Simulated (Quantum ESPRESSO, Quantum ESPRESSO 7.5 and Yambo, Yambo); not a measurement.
# A GW chain in Yambo: TlCl (Fm-3m)

How does a plane-wave GW calculation on TlCl (Fm-3m) run from the first input to the gap?

Method: LDA and many-body steps on it, plane waves, in Quantum ESPRESSO 7.5 and Yambo 5.3.0.

Report form: the programs' logs are mostly left out.

## Step 1: The structure

The structure is cubic, space group Fm-3m (No. 225). The conventional cell has a = 6.439 Å, b = 6.439 Å, c = 6.439 Å, α = 90.00°, β = 90.00°, γ = 90.00°. Tl has 6 Cl at 3.22 Å nearest. Nearest to Cl lie 6 Tl at 3.22 Å. Farther neighbours and most contacts between anions are not listed.

Coordinates:

```cif
data_structure
_symmetry_space_group_name_H-M 'Fm-3m'
_symmetry_Int_Tables_number 225
_cell_length_a 6.4391
_cell_length_b 6.4391
_cell_length_c 6.4391
_cell_angle_alpha 90.000
_cell_angle_beta 90.000
_cell_angle_gamma 90.000
_cell_volume 266.98
loop_
_atom_site_label
_atom_site_type_symbol
_atom_site_symmetry_multiplicity
_atom_site_Wyckoff_symbol
_atom_site_fract_x
_atom_site_fract_y
_atom_site_fract_z
_atom_site_occupancy
Tl1 Tl 4 a 0.00000 0.00000 0.00000 1
Cl1 Cl 4 b 0.50000 0.00000 0.00000 1
```

The cell and positions are those that the Materials Project relaxed with its own functionals (PBE, PBE+U or r2SCAN), kept fixed. This is not the form that TlCl usually takes at ambient conditions. Spin-orbit coupling is left out unless a step names it.

## Step 2: Ground state

This step: Quantum ESPRESSO 7.5; DFT, LDA, plane waves, norm-conserving pseudopotentials.

The ground-state density comes first.

Contents of pw.in:

```
&control
  calculation = 'scf'
  prefix = 'x'
  outdir = 'o'
  pseudo_dir = 'pseudo'
/
&system
  ibrav = 0
  nat = 2
  ntyp = 2
  ecutwfc = 54.0
  nbnd = 15
  force_symmorphic = .true.
/
&electrons
  conv_thr = 1e-10
  electron_maxstep = 80
  mixing_beta = 0.5
/
ATOMIC_SPECIES
  Tl 204.38 Tl.upf
  Cl 35.45 Cl.upf
CELL_PARAMETERS angstrom
  0.0000000000 3.2195507644 3.2195507644
  3.2195507644 0.0000000000 3.2195507644
  3.2195507644 3.2195507644 0.0000000000
ATOMIC_POSITIONS crystal
  Tl 0.0000000000 0.0000000000 0.0000000000
  Cl 0.5000000000 0.5000000000 0.5000000000
K_POINTS automatic
  6 6 6 0 0 0
```

Command:

```sh
OMP_NUM_THREADS=1 mpirun -n 4 pw.x -nk 4 -in pw.in > pw.out
```

It took 4.8 s on 4 MPI ranks of Arm Neoverse V1, shared host; peak memory 0.24 GiB.

Numbers from this step:

* total energy: -2099.0073 eV
* gap: 2.175 eV
* k of the valence top: 0, 0, -0.5
* k of the conduction bottom: 0, 0, -0.5
* least direct gap: 2.175 eV

The gap is direct, at (0.000, 0.000, -0.500).

## Step 3: Bands along the symmetry lines

The cheap functional maps the bands first; the places of the edges decide which points the dearer methods must see.

Contents of pw.in:

```
&control
  calculation = 'bands'
  prefix = 'x'
  outdir = 'o'
  pseudo_dir = 'pseudo'
/
&system
  ibrav = 0
  nat = 2
  ntyp = 2
  ecutwfc = 54.0
  nbnd = 16
  force_symmorphic = .true.
/
&electrons
  conv_thr = 1e-9
  electron_maxstep = 80
  diago_full_acc = .true.
  diago_thr_init = 5e-6
/
ATOMIC_SPECIES
  Tl 204.38 Tl.upf
  Cl 35.45 Cl.upf
CELL_PARAMETERS angstrom
  0.0000000000 3.2195507644 3.2195507644
  3.2195507644 0.0000000000 3.2195507644
  3.2195507644 3.2195507644 0.0000000000
ATOMIC_POSITIONS crystal
  Tl 0.0000000000 0.0000000000 0.0000000000
  Cl 0.5000000000 0.5000000000 0.5000000000
K_POINTS crystal
  50
  0.00000000 0.00000000 0.00000000 1
  0.06250000 0.00000000 0.06250000 1
  0.12500000 0.00000000 0.12500000 1
  0.18750000 0.00000000 0.18750000 1
  0.25000000 0.00000000 0.25000000 1
  0.31250000 0.00000000 0.31250000 1
  0.37500000 0.00000000 0.37500000 1
  0.43750000 0.00000000 0.43750000 1
  0.50000000 0.00000000 0.50000000 1
  0.51562500 0.03125000 0.51562500 1
  0.53125000 0.06250000 0.53125000 1
  0.54687500 0.09375000 0.54687500 1
  0.56250000 0.12500000 0.56250000 1
  0.57812500 0.15625000 0.57812500 1
  0.59375000 0.18750000 0.59375000 1
  0.60937500 0.21875000 0.60937500 1
  0.62500000 0.25000000 0.62500000 1
  0.37500000 0.37500000 0.75000000 1
  0.32812500 0.32812500 0.65625000 1
  0.28125000 0.28125000 0.56250000 1
  0.23437500 0.23437500 0.46875000 1
  0.18750000 0.18750000 0.37500000 1
  0.14062500 0.14062500 0.28125000 1
  0.09375000 0.09375000 0.18750000 1
  0.04687500 0.04687500 0.09375000 1
  0.00000000 0.00000000 0.00000000 1
  0.06250000 0.06250000 0.06250000 1
  0.12500000 0.12500000 0.12500000 1
  0.18750000 0.18750000 0.18750000 1
  0.25000000 0.25000000 0.25000000 1
  0.31250000 0.31250000 0.31250000 1
  0.37500000 0.37500000 0.37500000 1
  0.43750000 0.43750000 0.43750000 1
  0.50000000 0.50000000 0.50000000 1
  0.50000000 0.46875000 0.53125000 1
  0.50000000 0.43750000 0.56250000 1
  0.50000000 0.40625000 0.59375000 1
  0.50000000 0.37500000 0.62500000 1
  0.50000000 0.34375000 0.65625000 1
  0.50000000 0.31250000 0.68750000 1
  0.50000000 0.28125000 0.71875000 1
  0.50000000 0.25000000 0.75000000 1
  0.50000000 0.21875000 0.71875000 1
  0.50000000 0.18750000 0.68750000 1
  0.50000000 0.15625000 0.65625000 1
  0.50000000 0.12500000 0.62500000 1
  0.50000000 0.09375000 0.59375000 1
  0.50000000 0.06250000 0.56250000 1
  0.50000000 0.03125000 0.53125000 1
  0.50000000 0.00000000 0.50000000 1
```

It took 5.2 s on 4 MPI ranks; peak memory 0.22 GiB.

This step gave:

| Quantity | Value |
| --- | --- |
| gap | 2.175 eV |
| k of the valence top | 0.5, 0.5, 0.5 |
| k of the conduction bottom | 0.5, 0.5, 0.5 |
| least direct gap | 2.175 eV |

The gap is 2.175 eV, as in the run before at this level.

Electronic bands along the path, in eV, zero at the top of the highest filled band:

| point | band 7 | band 8 | band 9 | band 10 | band 11 | band 12 | band 13 | band 14 |
| --- | --- | --- | --- | --- | --- | --- | --- | --- |
| Γ | -4.16 | -1.79 | -1.79 | -1.79 | 6.75 | 6.75 | 6.75 | 8.71 |
| halfway | -4.51 | -2.02 | -2.02 | -1.07 | 3.83 | 6.04 | 6.04 | 6.99 |
| X | -3.66 | -3.08 | -2.27 | -2.27 | 4.83 | 6.08 | 6.08 | 6.23 |
| halfway | -3.91 | -3.02 | -2.20 | -1.96 | 4.82 | 5.20 | 5.87 | 7.00 |
| U | -4.33 | -2.85 | -2.03 | -1.35 | 4.18 | 4.80 | 5.42 | 7.97 |
| jump to K | -4.33 | -2.85 | -2.03 | -1.35 | 4.18 | 4.80 | 5.42 | 7.97 |
| halfway | -4.74 | -2.11 | -1.61 | -0.65 | 3.46 | 5.04 | 5.33 | 9.38 |
| Γ | -4.16 | -1.79 | -1.79 | -1.79 | 6.75 | 6.75 | 6.75 | 8.71 |
| halfway | -4.71 | -1.71 | -1.71 | -0.95 | 3.95 | 5.43 | 5.43 | 8.39 |
| L | -5.11 | -1.62 | -1.62 | 0.00 | 2.18 | 4.60 | 4.60 | 9.10 |
| halfway | -4.79 | -2.22 | -1.94 | -0.62 | 3.10 | 4.80 | 4.92 | 9.55 |
| W | -4.24 | -2.68 | -2.68 | -0.91 | 4.22 | 4.87 | 4.87 | 9.58 |
| halfway | -4.02 | -2.96 | -2.39 | -1.57 | 4.82 | 5.11 | 5.24 | 7.64 |
| X | -3.66 | -3.08 | -2.27 | -2.27 | 4.83 | 6.08 | 6.08 | 6.23 |

## Step 4: Empty states on the mesh, 4×4×4 mesh, 438 bands

The sums over transitions need many empty states on a uniform mesh; this step solves for them.

Contents of pw.in:

```
&control
  calculation = 'nscf'
  prefix = 'x'
  outdir = 'o'
  pseudo_dir = 'pseudo'
/
&system
  ibrav = 0
  nat = 2
  ntyp = 2
  ecutwfc = 54.0
  nbnd = 438
  force_symmorphic = .true.
/
&electrons
  conv_thr = 1e-9
  electron_maxstep = 80
  diago_full_acc = .true.
  diago_thr_init = 5e-6
/
ATOMIC_SPECIES
  Tl 204.38 Tl.upf
  Cl 35.45 Cl.upf
CELL_PARAMETERS angstrom
  0.0000000000 3.2195507644 3.2195507644
  3.2195507644 0.0000000000 3.2195507644
  3.2195507644 3.2195507644 0.0000000000
ATOMIC_POSITIONS crystal
  Tl 0.0000000000 0.0000000000 0.0000000000
  Cl 0.5000000000 0.5000000000 0.5000000000
K_POINTS automatic
  4 4 4 0 0 0
```

Elapsed: 55 s, on 4 MPI ranks; peak memory 0.74 GiB; 3.7 min of CPU time.

This step gave:

* gap: 2.175 eV
* k of the valence top: 0, 0, -0.5
* k of the conduction bottom: 0, 0, -0.5
* least direct gap: 2.175 eV
* k points computed: 8
* lowest point of the top converged band, above the valence top: 190.6815 eV

On this mesh the gap is 2.175 eV.

## Step 5: Conversion and set-up

This step: Yambo 5.3.0; conversion and set-up on LDA, plane waves, norm-conserving pseudopotentials.

The states are converted to the many-body program's format and the q mesh is built.

Command:

```sh
(cd o/x.save; p2y > p2y.log; mv SAVE ../..); yambo > setup.log
```

## Step 6: Screening and self-energy, 4×4×4 mesh, 438 bands, screening to 217.7 eV

G0W0 replaces the xc potential by the self-energy, built once from these orbitals. Only a window of levels is corrected, while the sums run over the empty bands that the input names.

This step: G0W0 on LDA, plane waves, norm-conserving pseudopotentials.

Contents of gw3.in:

```
HF_and_locXC
gw0
dyson
ppa
em1d
rim_cut
RandQpts= 1000000
RandGvec= 1 RL
EXXRLvcs= 54 Ry
VXCRLvcs= 216 Ry
Chimod= "HARTREE"
% BndsRnXp
 1 | 438 |
%
NGsBlkXp= 16 Ry
% LongDrXp
 1 | 1 | 1 |
%
% GbndRnge
 1 | 438 |
%
DysSolver= "n"
ExtendOut
PPAPntXp= 27.21138 eV
% QPkrange
 3 | 3 | 9 | 12 |
 1 | 1 | 9 | 12 |
%
```

Command:

```sh
OMP_NUM_THREADS=1 mpirun -n 4 yambo -F gw3.in -J gw3 -C gw3 > gw3.log
```

Numbers from this step:

```yaml
g0w0_gap_on_the_points_computed: 4.069 eV
starting_gap_on_the_mesh: 2.175 eV
k_of_the_valence_top: 0, 0, -0.5
k_of_the_conduction_bottom: 0, 0, -0.5
least_direct_g0w0_gap_on_the_computed_points: 4.069 eV
z_at_the_valence_top: 0.7987
z_at_the_conduction_bottom: 0.8388
```

The gap on the mesh goes from 2.18 eV to 4.07 eV, a correction of +1.89 eV.

Limits: finite bands, cutoff and mesh; exchange with frozen shells missing; no spin-orbit coupling. v1 is the top filled band, c1 the lowest empty one. Levels before and after the correction, in eV, zero at the valence-band top of each column:

|  | conduction bottom | valence top |
| --- | --- | --- |
| Kohn-Sham | 2.18 | 0.00 |
| G0W0 | 4.07 | 0.00 |

|  | level | energy (eV) |
| --- | --- | --- |
| Kohn-Sham | (0 0 -0.5) v2 | -1.622 |
| Kohn-Sham | (0 0 -0.5) v1 | 0.000 |
| Kohn-Sham | (0 0 -0.5) c1 | 2.175 |
| Kohn-Sham | (0 0 -0.5) c2 | 4.595 |
| G0W0 | (0 0 -0.5) v2 | -1.629 |
| G0W0 | (0 0 -0.5) v1 | 0.000 |
| G0W0 | (0 0 -0.5) c1 | 4.069 |
| G0W0 | (0 0 -0.5) c2 | 6.648 |

## Step 7: Where the time went

Times are wall times on the hardware named with each run, good to a factor of about two.

| step | time | memory (GiB) |
| --- | --- | --- |
| ground state | 4.8 s | 0.24 |
| bands along the symmetry lines | 5.2 s | 0.22 |
| empty states on the mesh | 55 s | 0.74 |

## Step 8: What came out

| Property | Result |
| --- | --- |
| LDA gap | 2.18 eV, direct |
| G0W0 gap on the mesh | 4.07 eV |
| GW settings | 4×4×4 mesh, 438 bands, screening to 217.7 eV, Godby-Needs plasmon pole |
| known limits | not at the basis limit; exchange with frozen shells missing; no spin-orbit coupling |

**Reading.** G0W0 moves the gap on the mesh from 2.18 eV to 4.07 eV (+1.89 eV), with Z of 0.80 and 0.84 at the edges. Only 2 of the mesh's irreducible points were corrected, so a valley elsewhere could overtake. The dearest step here is «screening and self-energy». Bands and cutoff are finite, so the gap is not at the basis limit. The miss can reach some tenths of an eV and take either sign; the mesh is an error of its own. In the G0W0 run levels were corrected at 2 k points alone, so a gap called «on the mesh» is the least over those, and an edge elsewhere would be missed. Where an edge is built on 6p states of lead, bismuth or thallium, scalar-relativistic gaps usually stand too wide, by a few tenths to over one eV. The norm-conserving file of at least one element keeps a d shell over frozen s and p shells of the same row. Exchange with those shells is missing from the self-energy, an error of 0.3 to 0.9 eV in cases checked, whose sign depends on which edge lies on those atoms. The many-body steps are scalar-relativistic: spin-orbit coupling is not in them.

[Paths, hosts, dates, memory and timing lines, banners, echoed tables and standing remarks are left out of the program output.]

[Logs are printed without paths, hosts, clocks, repeated set-up lines and the standing remarks that a program may print on its own settings, such as how far it seeks lower states.]

[Runs of the session that timed out or met a known fault of the program may be left out.]

[Hosts, paths, dates, database ids (printed as entryN), source tags and the programs' standing remarks are cut or masked in the printed files.]
